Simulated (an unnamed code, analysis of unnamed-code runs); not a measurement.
**Charge state 0 of N_C in C (Fd-3m)**

How does the lattice of C (Fd-3m) respond to N_C at charge 0, and which states lie at the filling edge? The model is a cell of 250 host atoms with 1 C taken out and 1 N put in.

Calculated with the unnamed code; plane-wave PAW DFT, LDA; relaxation and single points of a defect supercell.

### 1. Set-up

The cell holds 250 atoms: 249 C and 1 N. Its edges and angles: a = 12.487 Å, b = 12.487 Å, c = 12.487 Å, α = 60.0°, β = 60.0°, γ = 60.0°. It derives from C (space group Fd-3m). Nearest the centre at fractional (0.450, 0.450, 0.450): N126 at 0.00 Å, C125 at 1.53 Å, C127 at 1.53 Å, C175 at 1.53 Å, C135 at 1.53 Å, C176 at 2.50 Å, C128 at 2.50 Å, C136 at 2.50 Å.

Screening for the image-charge correction: ε∞ = 5.87, ε0 = 5.87, from a response run on this crystal (DFPT, PBEsol) at that run's own cell.

The cell's shortest repeat is 12.5 Å.

The total moment is held at 1 μB.

### 2. Relaxation, LDA

Each atom starts 0.05 Å or so off its site in a random direction: a symmetric start keeps its symmetry, and would miss off-centre moves and Jahn–Teller distortions. Forces are taken at the zone centre alone. The electron count is odd, so at least one spin is unpaired; this run locks the moment at 1 μB.

q0_M1.relax_smeared/input.yaml reads:

```yaml
crystal:
  lattice:
    - [0.0, 1.76586469, 1.76586469]
    - [1.76586469, 0.0, 1.76586469]
    - [1.76586469, 1.76586469, 0.0]
  atoms:
    - { symbol: C, position: [0.0, 0.0, 0.0] }
    - { symbol: C, position: [0.25, 0.25, 0.25] }
  supercell: [5, 5, 5]
  defects: [{ substitution: { at: 125, symbol: "N" } }]
basis:
  ecutwfc: 420
  xc_grid: 2
hamiltonian:
  xc: lda
kpoints:
  mp_grid: { grid: [1, 1, 1] }
magnetization:
  spin_polarized: true
  initial_magnetization: 1
  spin_locking: { lock_magnetization: hard }
scf:
  occupations: { method: fermi_dirac, width: 0.01 }
  max_iter: 80
output:
  forces: true
  charged_corrections: { epsilon: 5.87, static_epsilon: 5.87 }
relax:
  f_tol: 0.01
  max_steps: 80
  random_displacement: { amplitude: 0.05, seed: 8 }
checkpoint:
  write: "../q0_M1.relax_smeared.run"
  compress: false
  write_wavefunctions: true
  write_every: 100000
```

The run is started by

```
> dft run input.yaml --threads 4 --pin off --max-ram 18841MiB --backend cpu --events-out ev --progress --plain --runs-dir out
```

Numbers of over 12 decimals in the logs are rounded to 6 here.

What it wrote:

```text
[... repeated set-up lines and file paths are left out, and long positions are rounded to six places ...]
Engine: dft, aarch64-unknown-linux-gnu
Pseudopotentials: kind: paw
Pseudopotential: C, paw, valence charge 4, recommended cutoff 420 eV (normal), C.paw
Pseudopotential: N, paw, valence charge 5, recommended cutoff 420 eV (normal), N.paw
Functional definition: SPW92
  exchange = slater_x
  correlation = pw_c
Crystal: 250 atoms, lattice volume = 1376.614 Å³
Basis set: ecut = 420 eV, 26813 PW (Γ), exchange–correlation on 180×180×180 points (8 copies of the dense FFT grid, shifted against one another)
Bands: 751, of which v1, the nominal top of the filled ones, is band 501 counted from 1 (500 counted from 0)
Symmetry: 1 space group operations
k-points: 1
Non-local potential: C, projectors of the file, l = 0: 2, l = 1: 2, l = 2: 1
Non-local potential: N, projectors of the file, l = 0: 2, l = 1: 2, l = 2: 1
PAW form: soft (Blöchl's): semilocal exchange-correlation on the pseudo side does not see the compensation charge
PAW frozen core: C, regenerated for the run's functional, and the local potential with it (the file was generated under x = pbe(κ = 0.804, μ = 0.219515), c = pbe(β = 0.066725))
PAW frozen core: N, regenerated for the run's functional, and the local potential with it (the file was generated under x = pbe(κ = 0.804, μ = 0.219515), c = pbe(β = 0.066725))
PAW one-centre angular grid: C, 110 points (default); XC on 64 Gauss nodes
PAW one-centre angular grid: N, 110 points (default); XC on 64 Gauss nodes
Initial density: superposition of atomic densities (chi_scale 0.1, normalization cell, long waves kept (reshape's long-wave potential 0.19 eV rms))
Starting moments: Σ|m| = 1 μB on 250 of 250 sites
Initial wavefunctions: pseudopotential atomic-orbital guess
Functional: x = slater, c = lda
SCF iter   1: F=—  HF=-60943.609081 eV  |F-HF|=—  |Δ(HF+E_count)|=         —  Δρ=7.59e-2 (↑7.57e-2 ↓7.59e-2)  dr2=2.36e2  dr2_m=1.96e-3  M=1.000 μB ∫|m|=1.000 μB  β_m=0.30  ethr=3.10e-3  ⟨swp⟩=5.0  Hψ=6150  notcnv=0  defer=220
preconditioner: auto → Kerker (q_TF=auto, 2.587 Å⁻¹)  [metal: Δε(μ)=0.020 eV  Ē_g=17.421 eV  σ=0.010 eV  W_gap=0.47  n_scr=410 (ndim 8)  ℏωp=31.7 eV  f_vac=0.000  D(μ)=39.36/eV (n_scr^D=282)]
spin=Collinear: Kerker preconditioning applied to the charge; magnetization (m = ρ↑ − ρ↓) channel mixes plain (no charge-response kernel on spin).
SCF iter   2: F=—  HF=-60910.634568 eV  |F-HF|=—  |Δ(HF+E_count)|=    3.30e1  Δρ=5.70e-2 (↑5.69e-2 ↓5.70e-2)  dr2=1.39e2  dr2_m=8.79e-4  M=1.000 μB ∫|m|=1.001 μB  β_m=0.65  ethr=3.10e-3  ⟨swp⟩=3.0  Hψ=2746  notcnv=0  defer=478
SCF iter   3: F=—  HF=-60855.657587 eV  |F-HF|=—  |Δ(HF+E_count)|=    5.50e1  Δρ=5.82e-3 (↑5.82e-3 ↓5.73e-3)  dr2=1.71e0  dr2_m=9.00e-3  M=1.000 μB ∫|m|=1.027 μB  β_m=0.82  ethr=3.10e-3  ⟨swp⟩=4.0  Hψ=2096  notcnv=0  defer=478
SCF iter   4: F=—  HF=-60856.185471 eV  |F-HF|=—  |Δ(HF+E_count)|=   5.28e-1  Δρ=1.94e-3 (↑1.94e-3 ↓1.85e-3)  dr2=4.73e-1  dr2_m=5.15e-4  M=1.000 μB ∫|m|=1.053 μB  β_m=0.88  ethr=1.70e-4  ⟨swp⟩=3.5  Hψ=1996  notcnv=0  defer=483
SCF iter   5: F=—  HF=-60856.117770 eV  |F-HF|=—  |Δ(HF+E_count)|=   6.77e-2  Δρ=8.74e-4 (↑8.64e-4 ↓8.74e-4)  dr2=3.30e-2  dr2_m=5.65e-4  M=1.000 μB ∫|m|=1.060 μB  β_m=0.81  ethr=4.72e-5  ⟨swp⟩=5.0  Hψ=2078  notcnv=0  defer=483
SCF iter   6: F=—  HF=-60856.110084 eV  |F-HF|=—  |Δ(HF+E_count)|=   7.69e-3  Δρ=1.97e-4 (↑1.97e-4 ↓1.80e-4)  dr2=1.17e-3  dr2_m=4.74e-5  M=1.000 μB ∫|m|=1.059 μB  β_m=0.89  ethr=3.30e-6  ⟨swp⟩=3.0  Hψ=2056  notcnv=0  defer=483
SCF iter   7: F=—  HF=-60856.112247 eV  |F-HF|=—  |Δ(HF+E_count)|=   2.16e-3  Δρ=6.60e-5 (↑6.60e-5 ↓6.25e-5)  dr2=2.32e-4  dr2_m=2.05e-6  M=1.000 μB ∫|m|=1.058 μB  β_m=0.80  ethr=1.17e-7  ⟨swp⟩=2.0  Hψ=2503  notcnv=0  defer=483
SCF iter   8: F=—  HF=-60856.112189 eV  |F-HF|=—  |Δ(HF+E_count)|=   5.77e-5  Δρ=9.74e-6 (↑9.74e-6 ↓9.60e-6)  dr2=3.54e-6  dr2_m=1.82e-7  M=1.000 μB ∫|m|=1.058 μB  β_m=0.87  ethr=2.32e-8  ⟨swp⟩=2.0  Hψ=2020  notcnv=0  defer=483
SCF iter   9: F=-60856.112189 eV  HF=-60856.112190 eV  |F-HF|=2.77e-7  |Δ(HF+E_count)|=   3.17e-7  Δρ=3.26e-6 (↑3.26e-6 ↓3.10e-6)  dr2=4.50e-7  dr2_m=7.04e-9  M=1.000 μB ∫|m|=1.058 μB  ethr=2.50e-10  ⟨swp⟩=3.0  Hψ=3342  notcnv=0
SCF 1 converged in 9 iterations: F = -60856.112189 eV  dr2 = 4.50e-7
  greatest PAW one-centre occupation: 0.824 electrons in one spin orbital (limit 2), on the N atom at site 125 (counted from 0), in its partial waves of l = 0
relax step   1: F+E_penalty+E_count = -60856.11218936 eV  Δ(F+E_penalty+E_count) = +0.000e0 eV  max|allowed force component| = 4.084e0 eV/Å  Δτ_max = 0.0000 Å  (9 SCF iters, dr2 threshold 2.50e-6 eV, accepted)
[... the SCF cycles and remarks between the steps are left out from here to the last step ...]
relax step   2: F+E_penalty+E_count = -60867.77706660 eV  Δ(F+E_penalty+E_count) = -1.166e1 eV  max|allowed force component| = 2.048e0 eV/Å  Δτ_max = 0.0609 Å  (5 SCF iters, dr2 threshold 1.00e-4 eV, accepted)
relax step   3: F+E_penalty+E_count = -60870.22724893 eV  Δ(F+E_penalty+E_count) = -2.450e0 eV  max|allowed force component| = 2.345e0 eV/Å  Δτ_max = 0.2000 Å  (6 SCF iters, dr2 threshold 1.00e-4 eV, accepted)
relax step   4: F+E_penalty+E_count = -60870.63133201 eV  Δ(F+E_penalty+E_count) = -4.041e-1 eV  max|allowed force component| = 9.323e-1 eV/Å  Δτ_max = 0.2000 Å  (6 SCF iters, dr2 threshold 1.00e-4 eV, accepted)
relax step   5: F+E_penalty+E_count = -60870.68210193 eV  Δ(F+E_penalty+E_count) = -5.077e-2 eV  max|allowed force component| = 1.758e-1 eV/Å  Δτ_max = 0.0646 Å  (5 SCF iters, dr2 threshold 1.00e-4 eV, accepted)
relax step   6: F+E_penalty+E_count = -60870.69399899 eV  Δ(F+E_penalty+E_count) = -1.190e-2 eV  max|allowed force component| = 2.893e-2 eV/Å  Δτ_max = 0.0139 Å  (5 SCF iters, dr2 threshold 1.93e-6 eV, accepted)
SCF iter   1: F=—  HF=-60870.691982 eV  |F-HF|=—  |Δ(HF+E_count)|=         —  Δρ=1.41e-4 (↑1.41e-4 ↓9.05e-5)  dr2=4.27e-4  dr2_m=5.38e-5  M=1.000 μB ∫|m|=1.060 μB  β_m=0.30  ethr=2.49e-7  ⟨swp⟩=4.5  Hψ=3460  notcnv=0  defer=483
SCF iter   2: F=—  HF=-60870.691932 eV  |F-HF|=—  |Δ(HF+E_count)|=   4.93e-5  Δρ=9.47e-5 (↑9.47e-5 ↓6.50e-5)  dr2=1.65e-4  dr2_m=2.55e-5  M=1.000 μB ∫|m|=1.060 μB  β_m=0.57  ethr=4.27e-8  ⟨swp⟩=1.5  Hψ=1729  notcnv=0  defer=483
SCF iter   3: F=—  HF=-60870.691914 eV  |F-HF|=—  |Δ(HF+E_count)|=   1.79e-5  Δρ=1.36e-5 (↑1.36e-5 ↓1.16e-5)  dr2=3.82e-6  dr2_m=7.15e-7  M=1.000 μB ∫|m|=1.060 μB  β_m=0.63  ethr=1.65e-8  ⟨swp⟩=2.0  Hψ=2020  notcnv=0  defer=483
SCF iter   4: F=—  HF=-60870.694257 eV  |F-HF|=—  |Δ(HF+E_count)|=   2.34e-3  Δρ=3.23e-6 (↑2.95e-6 ↓3.23e-6)  dr2=2.45e-7  dr2_m=2.82e-8  M=1.000 μB ∫|m|=1.060 μB  β_m=0.69  ethr=3.81e-10  ⟨swp⟩=2.5  Hψ=2021  notcnv=0  defer=483
iter 5 did not close the SCF: its close was put off for a magnetic moment that had not settled (scf_convergence_deferred on its scf_iter line)
SCF iter   5: F=-60870.694257 eV  HF=-60870.694257 eV  |F-HF|=1.64e-8  |Δ(HF+E_count)|=   3.10e-8  Δρ=1.00e-6 (↑8.81e-7 ↓1.00e-6)  dr2=3.09e-8  dr2_m=2.21e-9  M=1.000 μB ∫|m|=1.060 μB  β_m=0.74  ethr=9.99e-12  ⟨swp⟩=3.5  Hψ=3513  notcnv=0
SCF iter   6: F=-60870.694257 eV  HF=-60870.694257 eV  |F-HF|=5.24e-10  |Δ(HF+E_count)|=   5.17e-9  Δρ=2.12e-7 (↑2.12e-7 ↓1.70e-7)  dr2=1.19e-9  dr2_m=1.13e-10  M=1.000 μB ∫|m|=1.060 μB  ethr=3.08e-12  ⟨swp⟩=1.0  Hψ=3531  notcnv=0
SCF 7 converged in 6 iterations: F = -60870.694257 eV  dr2 = 1.19e-9
relax step   7: F+E_penalty+E_count = -60870.69425720 eV  Δ(F+E_penalty+E_count) = -2.582e-4 eV  max|allowed force component| = 4.366e-3 eV/Å  Δτ_max = 0.0044 Å  (6 SCF iters, accepted)
NSCF: frozen V_eff on 1 k-points
the band table was solved once a step of the walk had ended and its energy, with any forces and stress, was formed, with the checks that follow a solve (6016 applications of the Hamiltonian). They found nothing against the state; [...]
SCF converged after 6 iterations
Stability checked in part: among states of this total moment the steps that led to this state did not find it unstable. No probe was made; neither looks for a lower state of another moment (fixed_total_moment; see scf.lower_state_search)
Magnetization: 1.0000 μB (501.0000 up, 500.0000 down)
Absolute magnetization: 1.0612 μB (∫|ρ↑−ρ↓|, with the PAW one-centre terms)
Spin contamination: 0.0002 ħ² per cell (⟨S²⟩ above its minimum at these occupations)
Per-site moments (μB) at R_I (Å): [(0.000556869, 0.630627), (0.000723691, 0.630744), (0.00048453, 0.630522), [... 247 left out ...]
Free energy (F): -60870.694257 eV
Harris-Foulkes:  -60870.694257 eV  (|F-HF|=5.24e-10)
Internal energy: -60870.694257 eV  (E = F + TS)
E sigma→0 (E₀):  -60870.694257 eV
Fermi energy:    17.302937 (↑ 17.509424, ↓ 15.478940) eV
--- Per-component energies (eV) ---
  E_band       = 4517.903734
  E_kinetic    = 23373.388563
  E_local      = -15376.576547  (includes V_loc(G=0)·N_el)
  E_nonlocal   = 6988.173755
  E_hartree    = 3301.228329
  E_xc         = -12161.172800
  E_vxc        = -15143.261351  (∫ρ·V_xc dr)
  E_paw        = -22992.448617  (= ΣΔE_a)
  E_vpaw       = -1926.279461  (= ΣTr[D̂ρ^β])
  E_aug_tail   = 0.002221  (compensation charges beyond the density's cutoff)
  E_ewald      = -44019.014498
  E_core_change = 15.725338  (= ΣΔE_core)
  E_smearing   = -0.000000  (= −TS)
  E_closure    = -0.000000  (closes the sum)
  Σ components = -60870.694257   (vs F -60870.694257, Δ=0.00e0)
--- Forces (eV/Å), atoms counted from 1 ---
  atom   1  C     -0.00032197     0.00002431    -0.00024048
  atom   2  C     -0.00048956    -0.00054353    -0.00027400
  [... 75 atoms left out ...]
  atom  78  C     -0.00076186     0.00379485    -0.00011532
  [... 39 atoms left out ...]
  atom 118  C     -0.00001662    -0.00072394     0.00103662
  [... 6 atoms left out ...]
  atom 125  C      0.00105965    -0.00305685    -0.00003245
  atom 126  N      0.00419137    -0.00160092     0.00224566
  atom 127  C      0.00081255    -0.00300119     0.00214973
  atom 128  C     -0.00085579     0.00033684    -0.00323174
  [... 6 atoms left out ...]
  atom 135  C     -0.00310099     0.00308179    -0.00399581
  atom 136  C      0.00155655     0.00436578     0.00201443
  [... 38 atoms left out ...]
  atom 175  C      0.00043731    -0.00014045     0.00276766
  atom 176  C     -0.00114304     0.00039749    -0.00034080
  [... 74 atoms left out ...]
  max |Σ_I F_I| component: 1.04e-5 eV/Å
--- Band table (eV) ---
  k-point 0 ↑: bands = ["-8.3117", "-7.7156", "-7.0151", "-7.0151", [... 743 left out ...] "24.5901", "24.5901", "24.5902", "24.5949"]
  k-point 0 ↓: bands = ["-8.2729", "-7.6682", "-7.0071", "-7.0071", [... 743 left out ...] "24.5947", "24.5948", "24.5949", "24.6019"]
--- Relaxed structure (7 steps of the walk, 7 accepted, 0 SCFs on fresh bases) ---
  F+E_penalty+E_count = -60870.69425720 eV   max|allowed force component| = 4.366e-3 eV/Å
  atoms:
    - { symbol: C, position: [0.000153, -0.000208, -0.000224] }
    - { symbol: C, position: [0.050182, 0.049822, 0.049805] }
    [... 75 atoms left out ...]
    - { symbol: C, position: [0.250228, 0.449987, 0.649402] }
    [... 39 atoms left out ...]
    - { symbol: C, position: [0.450351, 0.249813, 0.649460] }
    [... 6 atoms left out ...]
    - { symbol: C, position: [0.398930, 0.398436, 0.398531] }
    - { symbol: N, position: [0.450257, 0.449622, 0.449842] }
    - { symbol: C, position: [0.398904, 0.398412, 0.603757] }
    - { symbol: C, position: [0.450358, 0.449987, 0.649404] }
    [... 6 atoms left out ...]
    - { symbol: C, position: [0.398766, 0.604080, 0.398368] }
    - { symbol: C, position: [0.450319, 0.649498, 0.449939] }
    [... 38 atoms left out ...]
    - { symbol: C, position: [0.604070, 0.398440, 0.398535] }
    - { symbol: C, position: [0.649769, 0.449991, 0.449982] }
    [... 74 atoms left out ...]
```

The job ended after 5.9 min (4 threads of Arm Neoverse V2, shared host; peak memory 6 GiB; 23 min of CPU time).

Step by step:

| step | energy less that of the first step (eV) | largest force component (eV/Å) |
| --- | --- | --- |
| 1 | 0.0000 | 4.0838 |
| 2 | -11.6649 | 2.0482 |
| 3 | -14.1151 | 2.3451 |
| 4 | -14.5191 | 0.9323 |
| 5 | -14.5699 | 0.1758 |
| 6 | -14.5818 | 0.0289 |
| 7 | -14.5821 | 0.0044 |

The atoms that moved most (Å, from the sites as typed, ahead of the random displacement, the mean shift of all atoms taken out):

| atom | dx | dy | dz | length |
| --- | --- | --- | --- | --- |
| C135 | 0.025 | -0.025 | 0.025 | 0.043 |
| C127 | 0.023 | 0.024 | -0.024 | 0.040 |
| C125 | -0.023 | -0.022 | -0.023 | 0.040 |
| C175 | -0.023 | 0.023 | 0.022 | 0.040 |

The largest force component ends at 0.0044 eV/Å, within the tolerance of 0.01 eV/Å. The energy fell by 14.58 eV, counted from the randomly displaced start.

Neighbours of N126 at the end:

| atom | distance (Å) |
| --- | --- |
| C175 | 1.568 |
| C125 | 1.568 |
| C127 | 1.569 |
| C135 | 1.575 |
| C166 | 2.493 |
| C116 | 2.493 |
| C118 | 2.494 |
| C174 | 2.494 |
| C124 | 2.494 |
| C176 | 2.494 |
| C76 | 2.494 |
| C128 | 2.495 |
| C78 | 2.495 |
| C134 | 2.497 |
| C136 | 2.497 |
| C86 | 2.497 |

[end of part 1 of 2]

[Logs are printed without paths, hosts, clocks, repeated set-up lines and the standing remarks that a program may print on its own settings, such as how far it seeks lower states.]

[Hosts, paths, dates, database ids (printed as entryN), source tags and the programs' standing remarks are cut or masked in the printed files.]

[A defect's name tells the site on which it was built; relaxed atoms can leave that site.]

[For some hosts the program warned that the k-mesh of the response run may be too coarse for force constants and the static dielectric constant; such warnings are not shown here.]
